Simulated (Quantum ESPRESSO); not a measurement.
# Core-hole calculation of the Al K edge in DyAlO3 (Pm-3m), part 4 of 4

Aim: the near-edge shape at the Al K edge of DyAlO3 (Pm-3m), and what the core hole does to it.

Quantum ESPRESSO 7.5; X-ray absorption near-edge structure, plane-wave PAW LDA, one-electron final states by a Lanczos continued fraction.

So far. Step 8 (Spectrum with FCH, Al atom 2): The hole costs E(hole) − E(ground) = 1550.99 eV, and the lowest empty level of the hole cell lies at 14.31 eV, which puts the zero at 1565.31 eV. One term is added: -13.88 eV, since the hole is spin-paired here and a spin-polarised one costs that much less in the free atom (computed apart). The photon energy is then 1551.43 eV. The tabulated edge of the element is 1559 eV.

### 16. Cell with FCH, Al atom 2

Level of this step: plane-wave PAW DFT, LDA, scalar-relativistic, self-consistent field (Quantum ESPRESSO).

A smaller cell brings the holes closer; here they are 3.7 Å apart.

Changed against the first core-hole run: supercell atoms from 10 to 5.

scf.in reads:

```
&control
   calculation='scf', prefix='x', pseudo_dir='../pp', outdir='tmp', tprnfor=.true.
/
&system
   ibrav=0, nat=5, ntyp=3, nbnd=20
   ecutwfc=47, ecutrho=360
   occupations='fixed'
   tot_charge=1
/
&electrons
   conv_thr=5.0e-08, electron_maxstep=120
   mixing_beta=0.5
/
ATOMIC_SPECIES
Dy 1.0 Dy.lda-spdn-kjpaw.UPF
Al0 1.0 Al.lda-nl-kjpaw-1sch.UPF
O 1.0 O.lda-n-kjpaw.UPF
CELL_PARAMETERS angstrom
  3.71124700 0.00000000 0.00000000
  0.00000000 3.71124700 0.00000000
  0.00000000 0.00000000 3.71124700
ATOMIC_POSITIONS crystal
Dy   0.00000000 0.00000000 0.00000000
Al0  0.50000000 0.50000000 0.50000000
O    0.00000000 0.50000000 0.50000000
O    0.50000000 0.00000000 0.50000000
O    0.50000000 0.50000000 0.00000000
K_POINTS automatic
5 5 5 0 0 0
```

Run with:

```sh
> OMP_NUM_THREADS=1 mpirun --oversubscribe --bind-to none -np 4 pw.x -nk 4 -in scf.in > scf.out
```

What it wrote:

```text
     [... banner and references ...]
[banner, memory and clock lines left out]
using ibrav=0 with symmetry is DISCOURAGED, use correct ibrav instead

     G-vector sticks info

     bravais-lattice index     =            0
     lattice parameter (alat)  =       7.0132  a.u.
     unit-cell volume          =     344.9500 (a.u.)^3
     number of atoms/cell      =            5
     number of atomic types    =            3
     number of electrons       =        32.00
[...]
Forces acting on atoms (cartesian axes, Ry/au):

     atom    1 type  1   force =     0.00000000    0.00000000    0.00000000
     atom    2 type  2   force =     0.00000000    0.00000000    0.00000000
     atom    3 type  3   force =     0.00000000    0.00000000    0.00000000
     atom    4 type  3   force =     0.00000000    0.00000000    0.00000000
     atom    5 type  3   force =     0.00000000    0.00000000    0.00000000

     Total force =     0.000000     Total SCF correction =     0.000000

     XML data file, charge density, pseudopotentials, collected wavefunctions
[key lines of the parts left out:]
!    total energy              =    -729.69918552 Ry
convergence has been achieved in  13 iterations
```

The job ended after 4.2 s (4 MPI ranks of Intel Xeon 6975P-C (Granite Rapids), shared host; peak memory 0.1 GiB).

### 17. Spectrum with FCH, Al atom 2

Changed against the first core-hole run: supercell atoms from 10 to 5.

xspectra.in reads:

```
&input_xspectra
   calculation='xanes_dipole', edge='K'
   prefix='x', outdir='tmp', xiabs=2, xe0=12.7975
   xonly_plot=.false., x_save_file='xanes.sav'
   xniter=3000, xcheck_conv=20, xerror=0.005
   xcoordcrys=.false., xepsilon(1)=1, xepsilon(2)=0, xepsilon(3)=0
/
&plot
   xnepoint=413, xemin=-10, xemax=45, terminator=.true., cut_occ_states=.true.
   xgamma=0.4
/
&pseudos
   filecore='../Al.wfc'
/
&cut_occ
   cut_desmooth=0.1, cut_stepl=0.05, cut_stepu=0.05, cut_ierror=1e-5
/
6 6 6 0 0 0
```

Run with:

```sh
> OMP_NUM_THREADS=1 mpirun --oversubscribe --bind-to none -np 4 xspectra.x -nk 4 -in xspectra.in > xspectra.out
```

What it wrote:

```text
     [... banner and references ...]
Reading input_file

     calculation: xanes_dipole

     xepsilon  [cartesian coordinates]:   1.000000   0.000000   0.000000

     xonly_plot: FALSE
        => complete calculation: Lanczos + spectrum plot

     filecore (core-wavefunction file): ../Al.wfc

     main plot parameters:
        cut_occ_states: TRUE
        gamma_mode:  constant
        -> using xgamma [eV]:  0.40
        xemin [eV]: -10.00
        xemax [eV]:  45.00
        xnepoint:  413
        xe0 [eV]:  12.797500 (energy zero read in input file)

[...]
Results of STEP 1 successfully written in x_save_file
     x_save_file name:
     ->  xanes.sav
     x_save_file version:  2

     ... End STEP 1 ...

     ... Begin STEP 2 ...

     The spectrum is calculated using the following parameters:
        xe0 [eV]:   12.7975
        the occupied states are elimintate from the spectrum
        xemin [eV]: -10.00
        xemax [eV]:  45.00
        xnepoint:  413
        constant broadening parameter [eV]:    0.400
        Core level energy [eV]:  -1559.
         (from electron binding energy of neutral atoms in X-ray data booklet)

     Cross-section successfully written in xanes.dat

     ... End STEP 2 ...

                                END JOB XSpectra
```

Elapsed: 8.8 s, on 4 MPI ranks; peak memory 0.09 GiB.

These settings depart from the first run's and aren't meant as converged.

The scaled spectrum changes by 43 % r.m.s. The highest intensity below 16 eV goes from 8.2 eV (4.90) to 8.2 eV (2.67).

```csv
E (eV),first run,this run
-2.0,0.02,0.03
-0.5,0.03,0.05
1.0,0.06,0.13
2.5,0.15,0.49
4.0,0.26,0.66
5.5,0.83,0.93
7.0,2.31,2.05
8.5,4.45,2.43
10.0,0.96,1.97
11.5,0.82,2.15
13.0,1.06,0.40
14.5,0.60,0.54
16.0,0.83,0.82
17.5,0.75,0.64
19.0,0.58,0.50
20.5,0.36,0.46
22.0,0.51,0.69
23.5,0.81,0.61
25.0,0.48,0.48
26.5,0.54,0.97
28.0,0.74,0.73
29.5,0.58,0.39
31.0,0.57,0.45
```

### 18. What the core hole does

Both curves are counted from their own zero, so only the shift of weight within the empty states shows.

```csv
E (eV),no hole,FCH
-2.0,0.02,0.02
-1.0,0.02,0.03
0.0,0.02,0.04
1.0,0.03,0.06
2.0,0.04,0.11
3.0,0.06,0.18
4.0,0.07,0.26
5.0,0.08,0.44
6.0,0.15,1.43
7.0,0.32,2.31
8.0,0.76,4.70
9.0,0.93,2.30
10.0,1.98,0.96
11.0,1.96,0.85
12.0,2.10,1.05
13.0,2.07,1.06
14.0,2.42,0.51
15.0,1.22,0.57
16.0,1.15,0.83
17.0,1.43,0.84
18.0,1.77,0.81
19.0,1.30,0.58
20.0,1.06,0.38
21.0,0.88,0.41
22.0,0.72,0.51
23.0,0.69,0.72
24.0,1.00,0.72
25.0,1.39,0.48
26.0,0.91,0.56
27.0,0.81,0.54
28.0,0.73,0.74
29.0,0.67,0.66
30.0,1.07,0.50
31.0,0.82,0.57
32.0,1.10,0.60
```

With each curve scaled to its own mean, the area from −2 to 6 eV with the hole is 1.7 against 0.4, and the centre of weight from −1 to 20 eV moves by -3.2 eV: the hole pulls the absorber's empty states down.

### 19. Results

- absorber and edge: Al K, atom 2 of the ground-state input (counted from 1)
- surroundings: 6 O at 1.86 Å (octahedral, site symmetry m-3m)
- highest intensity below 16 eV: 8.2 eV above the zero, height 4.90
- photon energy of the zero, with the added terms: 1551.4 eV (raw 1565.3 eV; LDA puts this hole about 7 eV below PBE, itself good to a few eV)

What this shows: The Al K edge of atom 2, with 6 O at 1.86 Å (octahedral, site symmetry m-3m), has its highest intensity of the first 16 eV at 8.2 eV above the zero, near 1560 eV in photon energy (LDA puts this hole about 7 eV below PBE, itself good to a few eV), 4.9 times the mean level of the first 20 eV (Lorentzian half width 0.4 eV). With each curve scaled to its own mean, the area from −2 to 6 eV with the hole is 1.7 against 0.4, and the centre of weight from −1 to 20 eV moves by -3.2 eV: the hole pulls the absorber's empty states down. The neutral-cell energy lies +1.1 eV from the charged-cell zero, a gap made of the charged-cell error and of where the added electron settles. A cell with holes 3.7 Å apart changes the curve by 43 % r.m.s. (42 % after the best shift). The run has no spin polarisation, although Dy can carry a moment. Lanthanide 4f electrons are frozen in the core. The holes are only 5.2 Å apart, so the shape is probably not converged with cell size; no larger cell was run here. Lifetime broadening is put in by hand, and intensities beyond about 20 eV depend on it and on the partial waves; weight that the partial waves miss at high energy is lost. The structure is a computed Materials Project entry and may be a hypothetical form.

[Banner, clock and machine lines of the logs are left out without a mark of their own.]

[Logs are printed without paths, hosts, clocks, repeated set-up lines and the standing remarks that a program may print on its own settings, such as how far it seeks lower states.]

[Hosts, paths, dates, database ids (printed as entryN), source tags and the programs' standing remarks are cut or masked in the printed files.]

[Lists of maxima count a maximum above −3 eV only where it reaches 4 % of the highest in the window and stands out from its surroundings by 2 % of it (1.5 % where it reaches 55 %); shoulders and weaker maxima are passed over, and of the rest the first, up to two pre-edge ones and the few strongest are named.]
